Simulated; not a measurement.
## TlSbTe2: unfolded bands

How much of the parent's band structure survives the superstructure in TlSbTe2? Spin–orbit coupling is left out of the bands unless a step names it.

Calculated with an electronic-structure code; DFT, LDA, plane-wave PAW, default files, scalar-relativistic.

### 1. The structure

Symmetry: R-3m, No. 166, trigonal system. The conventional cell has a = 4.425 Å, b = 4.425 Å, c = 23.303 Å, α = 90.00°, β = 90.00°, γ = 120.00°. Tl has 6 Te at 3.31 Å nearest. Te has 3 Sb at 3.11 Å and 3 Tl at 3.31 Å nearest. Nearest to Sb lie 6 Te at 3.11 Å. Farther neighbours and most contacts between anions are not listed.

Structure file:

```cif
data_structure
_symmetry_space_group_name_H-M 'R-3m:H'
_symmetry_Int_Tables_number 166
_cell_length_a 4.4250
_cell_length_b 4.4250
_cell_length_c 23.3030
_cell_angle_alpha 90.000
_cell_angle_beta 90.000
_cell_angle_gamma 120.000
_cell_volume 395.16
loop_
_atom_site_label
_atom_site_type_symbol
_atom_site_symmetry_multiplicity
_atom_site_Wyckoff_symbol
_atom_site_fract_x
_atom_site_fract_y
_atom_site_fract_z
_atom_site_occupancy
Tl1 Tl 3 a 0.00000 0.00000 0.00000 1
Te1 Te 6 c 0.00000 0.00000 0.75700 1
Sb1 Sb 3 b 0.66667 0.33333 0.83333 1
```

### 2. Unfolding onto the small cell

The supercell folds the bands of 2 small cells together. Projecting each state on the small cell's wave vectors undoes that and gives the initial-state part of what angle-resolved photoemission maps, without matrix elements.

input.yaml reads:

```yaml
crystal:
  lattice:
    - [2.2125, 1.2773874706, 7.7676666667]
    - [-2.2125, 1.2773874706, 7.7676666667]
    - [0.0, -2.5547749412, 7.7676666667]
  atoms:
    - { symbol: Tl, position: [0.0, 0.0, 0.0] }
    - { symbol: Te, position: [0.757, 0.757, 0.757] }
    - { symbol: Te, position: [0.243, 0.243, 0.243] }
    - { symbol: Sb, position: [0.5, 0.5, 0.5] }
kpoints:
  mp_grid: { grid: [6, 6, 6] }
  band_path:
    path:
      - [[0.0, 0.0, 0.0], [0.5, 0.5, 0.5], [0.815304, 0.184696, 0.5]]
      - [[0.5, -0.184696, 0.184696], [0.5, 0.0, 0.0], [0.0, 0.0, 0.0], [0.342348, -0.342348, 0.0]]
      - [[0.657652, 0.0, 0.342348], [0.5, 0.0, 0.5], [0.0, 0.0, 0.0]]
    npoints: 7
scf:
  occupations: { method: fermi_dirac, width: 0.02 }
  n_extra_bands: 10
hamiltonian:
  xc: lda
  pseudopotentials: { kind: paw }
output:
  forces: true
  stress: true
  dos:
    projected: true
    de: 0.05
    e_range: [-30, 12]
    nscf_kmesh: { grid: [10, 10, 10] }
  fatbands: true
  eigenstates:
    kpoints:
      - [0.0, 0.0, 0.0]
      - [-0.043571, -0.045526, -0.085187]
      - [-0.087142, -0.091052, -0.170374]
      - [-0.130713, -0.136578, -0.255561]
      - [-0.174284, -0.182104, -0.340748]
      - [-0.217855, -0.22763, -0.425935]
      # [... 46 more points ...]
      - [-0.34797, -0.45065567, 0.07341233]
      - [-0.435411, -0.49848383, 0.02558417]
    e_range: [-7.0, 6.0]
    unfold: { supercell_matrix: [[1, 1, -2], [1, 0, -2], [0, 1, -2]] }
```

Launch:

```console
$ dft run input.yaml --threads 4 --pin off --max-ram 10240MiB --backend cpu --events-out ev --progress --plain --runs-dir out
```

Numbers of over 12 decimals in the logs are rounded to 6 here.

The program printed:

```text
basis.fft_grid_basis auto: the FFT boxes are laid along the combinations [[1, 0, -1], [0, 1, -1], [0, 0, 1]] of the cell's own vectors, 4.425, 4.425 and 8.177 Å long. The dense box has 30×30×60 points. Along the cell's own vectors, as sized, it would have 60×60×60, 4.00 times as many. Of the 12 symmetry operations that the crystal satisfies within crystal.symmetry.tolerance (time reversal apart; of a slab, those that [...]
scf.n_extra_bands = 10 over 30 filled bands (N_el = 60.0): the run solves 40 bands
Engine: dft, aarch64-unknown-linux-gnu
Pseudopotentials: kind: paw
Pseudopotential: Tl, paw, valence charge 13, recommended cutoff 420 eV (normal), Tl.paw
Pseudopotential: Te, paw, valence charge 16, recommended cutoff 420 eV (normal), Te.paw
Pseudopotential: Sb, paw, valence charge 15, recommended cutoff 420 eV (normal), Sb.paw
Functional definition: SPW92
  exchange = slater_x
  correlation = pw_c
Crystal: 4 atoms, lattice volume = 131.719 Å³
Basis set: ecut = 420 eV, 2587 PW (Γ), FFT grids on a1−a3, a2−a3, a3
Bands: 40, of which v1, the nominal top of the filled ones, is band 30 counted from 1 (29 counted from 0)
Symmetry: 12 space group operations
Space group: R-3m (ITA 166), of the structure as read, at distance tolerance 5.1e-5 Å
k-points: 32 of 216
Non-local potential: Tl, projectors of the file, l = 0: 2, l = 1: 2, l = 2: 2, l = 3: 1
Non-local potential: Te, projectors of the file, l = 0: 2, l = 1: 2, l = 2: 2, l = 3: 2
Non-local potential: Sb, projectors of the file, l = 0: 2, l = 1: 2, l = 2: 2, l = 3: 2
PAW form: soft (Blöchl's): semilocal exchange-correlation on the pseudo side does not see the compensation charge
PAW frozen core: Tl, regenerated for the run's functional, and the local potential with it (the file was generated under x = pbe(κ = 0.804, μ = 0.219515), c = pbe(β = 0.066725))
PAW frozen core: Te, regenerated for the run's functional, and the local potential with it (the file was generated under x = pbe(κ = 0.804, μ = 0.219515), c = pbe(β = 0.066725))
PAW frozen core: Sb, regenerated for the run's functional, and the local potential with it (the file was generated under x = pbe(κ = 0.804, μ = 0.219515), c = pbe(β = 0.066725))
PAW one-centre angular grid: Tl, 590 points (default); XC on 64 Gauss nodes
PAW one-centre angular grid: Te, 590 points (default); XC on 64 Gauss nodes
PAW one-centre angular grid: Sb, 590 points (default); XC on 64 Gauss nodes
Initial density: superposition of atomic densities (neutral atoms: chi_scale 0, normalization atom), corrected by the library's trained network
Initial wavefunctions: pseudopotential atomic-orbital guess
Functional: x = slater, c = lda
SCF iter   1: F=—  HF=-31137.526300 eV  |F-HF|=—  |Δ(HF+E_count)|=         —  Δρ=4.99e-3  dr2=1.87e-2  ethr=1.77e-3  ⟨swp⟩=8.7  Hψ=6136  notcnv=0  defer=3
preconditioner: auto → Kerker (q_TF=auto, 2.393 Å⁻¹)  [metal: Δε(μ)=0.044 eV  Ē_g=11.470 eV  σ=0.020 eV  W_gap=0.46  n_scr=28 (ndim 8)  ℏωp=17.7 eV  f_vac=0.019  D(μ)=0.28/eV (n_scr^D=0)]
SCF iter   2: F=—  HF=-31137.516467 eV  |F-HF|=—  |Δ(HF+E_count)|=   9.83e-3  Δρ=2.65e-3  dr2=5.04e-3  ethr=3.11e-5  ⟨swp⟩=2.4  Hψ=2278  notcnv=0  defer=71
SCF iter   3: F=—  HF=-31137.514957 eV  |F-HF|=—  |Δ(HF+E_count)|=   1.51e-3  Δρ=3.98e-4  dr2=2.66e-4  ethr=8.40e-6  ⟨swp⟩=2.2  Hψ=2086  notcnv=0  defer=71
SCF iter   4: F=—  HF=-31137.514874 eV  |F-HF|=—  |Δ(HF+E_count)|=   8.22e-5  Δρ=1.60e-4  dr2=6.07e-5  ethr=4.43e-7  ⟨swp⟩=2.7  Hψ=2196  notcnv=0  defer=71
SCF iter   5: F=—  HF=-31137.514866 eV  |F-HF|=—  |Δ(HF+E_count)|=   8.76e-6  Δρ=4.58e-5  dr2=1.33e-5  ethr=1.01e-7  ⟨swp⟩=1.3  Hψ=1238  notcnv=0  defer=71
SCF iter   6: F=—  HF=-31137.514863 eV  |F-HF|=—  |Δ(HF+E_count)|=   2.59e-6  Δρ=1.23e-5  dr2=1.32e-6  ethr=2.22e-8  ⟨swp⟩=2.0  Hψ=1334  notcnv=0  defer=71
SCF iter   7: F=-31137.514863 eV  HF=-31137.514863 eV  |F-HF|=1.52e-8  |Δ(HF+E_count)|=   2.17e-7  Δρ=3.65e-6  dr2=3.65e-8  ethr=1.67e-10  ⟨swp⟩=10.2  Hψ=6127  notcnv=0
SCF 1 converged in 7 iterations: F = -31137.514863 eV  dr2 = 3.65e-8
  greatest PAW one-centre occupation: 0.999 electrons in one spin orbital (limit 2), on the Te atom at site 2 (counted from 0), in its partial waves of l = 2
NSCF: frozen V_eff on 52 k-points
NSCF: frozen V_eff on 116 k-points
[...]
SCF converged after 7 iterations
Free energy (F): -31137.514863 eV
Harris-Foulkes:  -31137.514863 eV  (|F-HF|=1.52e-8)
Internal energy: -31137.514473 eV  (E = F + TS)
E sigma→0 (E₀):  -31137.514668 eV
Entropy (-TS):   -0.000390 eV (-0.097 meV/atom)
Fermi energy:    8.635472 eV
--- Per-component energies (eV) ---
  E_band       = -732.182046
  E_kinetic    = 902.510628
  E_local      = -5231.243808  (includes V_loc(G=0)·N_el)
  E_nonlocal   = 77.354354
  E_hartree    = 2749.815904
  E_xc         = -614.177611
  E_vxc        = -449.516215  (∫ρ·V_xc dr)
  E_paw        = -23312.159818  (= ΣΔE_a)
  E_vpaw       = -1530.923542  (= ΣTr[D̂ρ^β])
  E_aug_tail   = -0.000339  (compensation charges beyond the density's cutoff)
  E_ewald      = -5711.388367
  E_core_change = 1.774585  (= ΣΔE_core)
  E_smearing   = -0.000390  (= −TS)
  E_closure    = 0.000000  (closes the sum)
  Σ components = -31137.514863   (vs F -31137.514863, Δ=0.00e0)
--- Forces (eV/Å), atoms counted from 1 ---
  atom   1  Tl     0.00000000     0.00000000     0.00000000
  atom   2  Te     0.00000000    -0.00000000     0.29665194
  atom   3  Te    -0.00000000     0.00000000    -0.29665194
  atom   4  Sb    -0.00000000     0.00000000     0.00000000
  max |Σ_I F_I| component: 5.55e-17 eV/Å
--- Stress (GPa, compression-positive) ---
       -2.076116       0.000000       0.000000
        0.000000      -2.076116       0.000000
        0.000000       0.000000      -2.860894
  P = ⅓ Tr σ = -2.3377 GPa (-23.377 kbar)
--- Band table (eV; the first three rows and the last of 32) ---
  k-point 0: bands = [... 26 lower, 6.5065, 7.3260, 7.3260, 8.6343, 8.6597, 9.2491, 9.2491, 12.6572, ... 6 higher]
  k-point 1: bands = [... 26 lower, 6.2312, 7.1543, 7.2982, 7.6876, 9.7827, 9.7881, 10.0541, 12.1827, ... 6 higher]
  k-point 2: bands = [... 26 lower, 5.9831, 6.6549, 6.7869, 7.0261, 9.9326, 10.5007, 10.6425, 12.0921, ... 6 higher]
  k-point 31: bands = [... 26 lower, 7.1674, 7.1846, 7.1846, 7.6189, 9.6013, 9.6013, 9.8191, 11.5678, ... 6 higher]
```

It took 16 s on 4 threads of Arm Neoverse V1, shared host; peak memory 0.59 GiB.

Numbers from this step:

```yaml
free_energy: -31137.5149 eV
energy_at_zero_smearing: -31137.5147 eV
fermi_energy: 8.635 eV
symmetry_operations: 12
pressure: -2.338 GPa
zero_of_energy: Fermi level
share_of_occupied_states_in_no_projected_shell: 0.0029 of the occupied states in the window
dos_at_the_fermi_level: 5.00e-4 states/eV/cell
```

A(k,E), total over k along the path and E. Zero: Fermi level.

Values in eV⁻¹, 12 rows by 16 columns, each cell a mean:
```
1.57 0.70 1.41 1.51 0.89 0.73 0.80 1.19 1.72 1.56 0.36 0.34 0.31 0.97 1.08 1.16
1.75 1.74 0.77 0.14 0.97 0.49 0.68 1.12 1.75 1.70 0.66 0.08 0.23 0.73 0.71 0.43
0.15 0.13 0.90 0.79 0.66 0.37 0.05 0.16 0.21 0.27 0.32 0.11 0.26 0.37 0.17 0.75
0.13 0.32 0.16 0.07 0.31 1.02 0.12 0.65 0.28 0.27 1.07 0.10 0.66 0.20 0.35 0.17
0.74 0.93 0.39 0.36 0.25 0.39 1.64 1.04 0.62 0.66 0.91 1.73 1.19 0.79 0.61 0.30
0.38 0.28 0.12 0.22 0.06 0.06 0.44 0.32 0.33 0.25 0.13 1.15 0.59 0.22 0.11 0.16
0.53 0.86 0.18 0.14 0.17 0.43 1.22 1.23 0.53 0.64 1.50 1.49 0.97 0.78 0.66 0.17
1.89 0.72 0.39 0.10 0.46 1.11 0.29 0.72 1.95 1.91 1.02 0.51 0.96 0.17 0.30 0.23
0.16 0.98 1.54 1.29 1.20 0.20 0.54 0.62 0.16 0.16 0.31 0.24 0.51 0.47 0.16 1.04
0.05 0.12 0.58 0.47 0.24 0.92 0.50 0.12 0.05 0.04 0.10 0.07 0.16 1.24 1.10 0.54
0.64 0.14 0.11 0.78 0.77 0.21 0.07 0.07 0.63 0.55 0.04 0.11 0.11 0.12 0.61 0.85
0.09 0.51 0.56 0.58 0.52 0.44 0.45 0.54 0.10 0.19 0.50 0.33 0.34 0.43 0.48 0.56
```
Columns: k along the path (Å⁻¹) from 0 to 4.39 (not evenly spaced); rows upwards: E (eV) from -6.7 to 5.36.

The electronic bands at the labelled points (eV, zero at the Fermi level; v1 is the highest filled band, c1 the lowest empty one):

| point | v4 | v3 | v2 | v1 | c1 | c2 | c3 | c4 |
| --- | --- | --- | --- | --- | --- | --- | --- | --- |
| Γ | -2.13 | -1.31 | -1.31 | 0.00 | 0.02 | 0.61 | 0.61 | 4.02 |
| 0.43 of the way | -2.02 | -1.37 | -1.37 | -0.52 | 0.62 | 0.74 | 0.74 | 3.57 |
| T | -1.47 | -1.45 | -1.45 | -1.02 | 0.97 | 0.97 | 1.18 | 2.93 |
| 0.43 of the way | -2.33 | -1.98 | -1.32 | -1.19 | 1.35 | 1.51 | 1.75 | 3.40 |
| H2 | -3.65 | -2.59 | -1.75 | -1.56 | 1.43 | 1.48 | 2.65 | 3.47 |
| jump to H0 | -3.65 | -2.59 | -1.75 | -1.56 | 1.43 | 1.48 | 2.65 | 3.47 |
| 0.43 of the way | -4.03 | -2.97 | -0.95 | -0.85 | 0.64 | 0.87 | 3.03 | 3.58 |
| L | -3.23 | -2.63 | -2.28 | -2.02 | 2.07 | 2.08 | 2.95 | 3.20 |
| 0.57 of the way | -2.48 | -1.58 | -1.46 | -0.85 | 0.99 | 1.39 | 1.49 | 3.65 |
| Γ | -2.13 | -1.31 | -1.31 | 0.00 | 0.02 | 0.61 | 0.61 | 4.02 |
| 0.57 of the way | -3.25 | -1.38 | -0.75 | -0.53 | 0.61 | 0.62 | 1.00 | 4.03 |
| S0 | -3.83 | -2.53 | -2.03 | -0.97 | 0.62 | 2.20 | 2.33 | 3.77 |
| jump to S2 | -3.83 | -2.53 | -2.03 | -0.97 | 0.62 | 2.20 | 2.33 | 3.77 |
| 0.57 of the way | -3.38 | -2.26 | -1.81 | -0.96 | 0.26 | 1.44 | 1.76 | 3.32 |
| F | -3.55 | -1.56 | -1.41 | -0.37 | 0.05 | 0.42 | 0.82 | 2.89 |
| 0.43 of the way | -2.68 | -1.86 | -1.50 | -1.01 | 1.28 | 1.33 | 1.38 | 3.45 |
| Γ | -2.13 | -1.31 | -1.31 | 0.00 | 0.02 | 0.61 | 0.61 | 4.02 |

Of the projections kept (Tl s, Tl p, Tl d, Te s, Te p, Sb s, Sb p, not projected), the largest for each band there; the rest of the weight can lie on other orbitals:

| point | v4 | v3 | v2 | v1 | c1 | c2 | c3 | c4 |
| --- | --- | --- | --- | --- | --- | --- | --- | --- |
| Γ | Te p 0.57 | Te p 0.98 | Te p 0.98 | Sb p 0.49 | Te p 0.64 | Sb p 0.51 | Sb p 0.51 | Tl p 0.55 |
| T | Te p 0.69 | Te p 0.95 | Te p 0.95 | Sb p 0.52 | Sb p 0.54 | Sb p 0.54 | Te p 0.49 | Tl p 0.64 |
| H2 | Te p 0.44 | Te p 0.73 | Te p 0.63 | Te p 0.63 | Sb p 0.39 | Tl p 0.33 | Sb p 0.48 | Tl p 0.56 |
| H0 | Te p 0.44 | Te p 0.73 | Te p 0.63 | Te p 0.63 | Sb p 0.39 | Tl p 0.33 | Sb p 0.48 | Tl p 0.56 |
| L | Te p 0.61 | Sb p 0.43 | Te p 0.62 | Te p 0.86 | Sb p 0.52 | Sb p 0.44 | Tl p 0.53 | Sb p 0.47 |
| Γ | Te p 0.57 | Te p 0.98 | Te p 0.98 | Sb p 0.49 | Te p 0.64 | Sb p 0.51 | Sb p 0.51 | Tl p 0.55 |

Peaks of A(k,E) at the labelled points: for each region the eleven nearest the zero at most, each over 6 % of that point's highest, and the highest may be left out; weight and spread sum the levels within three half widths or 0.3 eV, so near peaks share levels. Peaks of the spectral function, the first 40 of 64 rows:

| point | weight on | E (eV) | A (1/eV) | weight near the peak | rms spread of levels (eV) |
| --- | --- | --- | --- | --- | --- |
| Γ | total | -5.28 | 2.539 | 0.797 | 0 |
| Γ | total | -2.14 | 5.916 | 2.515 | 0.081 |
| Γ | total | -1.32 | 0.556 | 0.137 | 0 |
| Γ | total | 0.02 | 1.223 | 0.362 | 0.013 |
| Γ | total | 0.62 | 2.669 | 0.825 | 0 |
| Γ | total | 4.02 | 3.108 | 2.235 | 0.13 |
| Γ | total | 4.3 | 4.989 | 2.235 | 0.13 |
| Γ | total | 5.02 | 3.358 | 0.905 | 0 |
| Γ | total | 5.4 | 5.961 | 1.799 | 0 |
| X | total | -6 | 2.067 | 0.631 | 0 |
| X | total | -5.24 | 2.957 | 0.911 | 0 |
| X | total | -3.62 | 4.032 | 1.752 | 0.063 |
| X | total | -1.56 | 0.425 | 0.16 | 0.059 |
| X | total | -0.44 | 0.399 | 0.114 | 0 |
| X | total | 0.08 | 0.425 | 0.113 | 0 |
| X | total | 0.48 | 0.559 | 0.15 | 0 |
| X | total | 0.88 | 0.809 | 0.241 | 0 |
| X | total | 2.92 | 2.869 | 0.897 | 0 |
| X | total | 4.82 | 3.449 | 1.643 | 0.077 |
| X | total | 4.94 | 3.459 | 1.643 | 0.077 |
| U | total | -3.32 | 2.372 | 0.721 | 0 |
| U | total | -2.76 | 2.579 | 0.784 | 0 |
| U | total | -2.16 | 0.81 | 0.201 | 0 |
| U | total | -1.84 | 0.944 | 0.261 | 0 |
| U | total | -1.44 | 0.407 | 0.099 | 0 |
| U | total | 0.94 | 0.4 | 0.113 | 0 |
| U | total | 1.7 | 0.999 | 0.582 | 0.118 |
| U | total | 1.92 | 1.198 | 0.582 | 0.118 |
| U | total | 3.44 | 2.576 | 0.748 | 0 |
| U | total | 3.84 | 2.57 | 0.707 | 0 |
| U | total | 4.18 | 2.404 | 0.679 | 0 |
| K | total | -4.8 | 2.907 | 0.903 | 0 |
| K | total | -3.88 | 0.996 | 0.262 | 0 |
| K | total | -3.58 | 1.242 | 0.347 | 0 |
| K | total | -2.68 | 2.224 | 0.671 | 0 |
| K | total | -2.14 | 2.377 | 0.725 | 0 |
| K | total | -1.02 | 0.293 | 0.08 | 0 |
| K | total | 0.52 | 0.444 | 0.132 | 0 |
| K | total | 2.38 | 2.482 | 1.328 | 0.149 |
| K | total | 2.66 | 2.248 | 1.328 | 0.149 |

The DOS has structure finer than the step of the table below, so its rows give means over 2 eV, whole bins alone (the curve runs from -30.0 to 5.53 eV). Peaks (eV: height): total -29.6: 100, -11.2: 45.4; Tl 5d -11.2: 43.7; Te 5p -6.3: 2.59, -3.7: 1.77, -1.9: 2.88, -1.0: 3.03; Te 5s -11.8: 1.92, -11.6: 3.33, -10.7: 2.86, -9.4: 0.506; Sb 5p -6.3: 0.345, -3.4: 1.21, 0.9: 1.93, 3.8: 0.420.

DOS against E, zero at the Fermi level; means over each step; 7 of 9 lines; values in states/eV/cell:

| E (eV) | total | Tl 5d | Te 5p | Te 5s | Sb 5p | Sb 5s | Tl 6s |
| --- | --- | --- | --- | --- | --- | --- | --- |
| -14 | 0 | 0 | 0 | 0 | 0 | 0 | 0 |
| -12 | 6.07 | 4.56 | 0.0532 | 1.05 | 0.0932 | 0.177 | 0.0268 |
| -10 | 1.49 | 0.409 | 0.0859 | 0.509 | 0.0403 | 0.402 | 0.00852 |
| -8 | 0.439 | 0.00433 | 0.0593 | 0.104 | 0.00377 | 0.237 | 0.0218 |
| -6 | 1.04 | 0.00174 | 0.271 | 0.0583 | 0.0446 | 0.0216 | 0.620 |
| -4 | 2.29 | 0.00688 | 1.19 | 0.0408 | 0.803 | 0.00818 | 0.0812 |
| -2 | 3.01 | 0.00962 | 2.09 | 0.0425 | 0.347 | 0.0842 | 0.0988 |
| 0 | 1.56 | 0.00270 | 0.632 | 0.0739 | 0.408 | 0.0464 | 0.0815 |
| 2 | 2.11 | 0.00309 | 0.694 | 0.0686 | 0.878 | 0.00580 | 0.0482 |
| 4 | 3.45 | 5.8e-4 | 0.657 | 0.0419 | 0.263 | 0.0129 | 0.00692 |

Sums over each group's atoms; a table of it gives point samples, which can step over narrow peaks. The DOS of the group by E, zero at the Fermi level; 7 of 8 lines; values in states/eV:

| E (eV) | Tl1: Tl 5d | Te2: Te 5p | Te2: Te 5s | Sb4: Sb 5p | Sb4: Sb 5s | Tl1: Tl 6s | Tl1: Tl 6p |
| --- | --- | --- | --- | --- | --- | --- | --- |
| -14 | 0 | 0 | 0 | 0 | 0 | 0 | 0 |
| -12 | 0.458 | 0.0451 | 0.992 | 0.103 | 0.254 | 0.0154 | 0.0870 |
| -10 | 0 | 0 | 0 | 0 | 0 | 0 | 0 |
| -8 | 3.3e-4 | 0.00977 | 0.0216 | 1.8e-4 | 0.0365 | 0.00111 | 0.00204 |
| -6 | 0.00243 | 0.406 | 0.149 | 0.0467 | 0.0582 | 1.03 | 0.0271 |
| -4 | 0.00778 | 1.18 | 0.0396 | 0.804 | 0.00715 | 0.0853 | 0.150 |
| -2 | 0.0111 | 2.41 | 0.0517 | 0.248 | 0.0740 | 0.0832 | 0.419 |
| 0 | 0 | 8.1e-4 | 0.00102 | 0.00205 | 8.3e-5 | 1.6e-4 | 0.00241 |
| 2 | 0.00354 | 0.780 | 0.0577 | 0.887 | 0.00579 | 0.0547 | 0.264 |
| 4 | 6.7e-4 | 0.855 | 0.0416 | 0.372 | 0.00988 | 0.00653 | 1.83 |

Simulated valence spectra by photon energy, shown to 13 eV, since a deeper line would dwarf them at some energies; the 100 % can be that line's tail at the edge; this run's widths, added to any smearing of the DOS itself: Gaussian 0.15 eV, Lorentzian 0.1 eV. The intensity by binding energy, zero at the Fermi level; values in % of the maximum within 13 eV:

| binding energy (eV) | 21.2 eV | 40.8 eV | 400 eV | 1486.7 eV | 5950 eV |
| --- | --- | --- | --- | --- | --- |
| -1.0 | 0.627 | 0.00866 | 0.0755 | 0.0240 | 0.0280 |
| -0.5 | 1.01 | 0.0118 | 0.115 | 0.0357 | 0.0424 |
| 0.0 | 2.15 | 0.0203 | 0.237 | 0.0708 | 0.0864 |
| 0.5 | 20.9 | 0.153 | 2.31 | 0.662 | 0.848 |
| 1.0 | 93.6 | 0.688 | 9.85 | 2.83 | 3.52 |
| 1.5 | 90.4 | 0.660 | 8.62 | 2.51 | 2.97 |
| 2.0 | 91.1 | 0.671 | 8.49 | 2.49 | 2.95 |
| 2.5 | 75.8 | 0.552 | 7.06 | 2.07 | 2.43 |
| 3.0 | 73.0 | 0.523 | 7.05 | 2.04 | 2.37 |
| 3.5 | 85.4 | 0.606 | 8.16 | 2.37 | 2.71 |
| 4.0 | 62.2 | 0.456 | 5.98 | 1.75 | 2.02 |
| 4.5 | 48.7 | 0.368 | 4.71 | 1.38 | 1.62 |
| 5.0 | 18.4 | 0.147 | 1.78 | 0.529 | 0.629 |
| 5.5 | 3.15 | 0.0432 | 0.698 | 0.205 | 0.326 |
| 6.0 | 18.1 | 0.147 | 4.15 | 1.20 | 2.13 |
| 6.5 | 9.98 | 0.0922 | 1.93 | 0.583 | 1.01 |
| 7.0 | 1.05 | 0.0428 | 0.263 | 0.0972 | 0.137 |
| 7.5 | 0.596 | 0.0508 | 0.225 | 0.0909 | 0.118 |
| 8.0 | 0.899 | 0.0764 | 0.612 | 0.195 | 0.280 |
| 8.5 | 4.99 | 0.207 | 3.94 | 1.03 | 1.65 |
| 9.0 | 6.80 | 0.338 | 6.27 | 1.64 | 2.61 |
| 9.5 | 7.81 | 0.466 | 7.17 | 1.93 | 3.01 |
| 10.0 | 0.464 | 0.472 | 1.00 | 0.588 | 0.672 |
| 10.5 | - | 3.17 | 7.17 | 4.05 | 4.73 |
| 11.0 | - | 24.4 | 31.0 | 25.8 | 27.0 |
| 11.5 | - | 17.6 | 30.3 | 20.4 | 22.7 |
| 12.0 | - | 3.01 | 9.80 | 4.50 | 5.66 |
| 12.5 | - | 0.620 | 5.03 | 1.59 | 2.36 |

[end of part 1 of 2]

[Logs are printed without paths, hosts, clocks, repeated set-up lines and the standing remarks that a program may print on its own settings, such as how far it seeks lower states.]

[Hosts, paths, dates, database ids (printed as entryN), source tags and the programs' standing remarks are cut or masked in the printed files.]

[Maps of the electrostatic potential energy from the program leave out the sawtooth potential of an applied field or a dipole correction, so their vacuum need not be flat; work functions include it.]
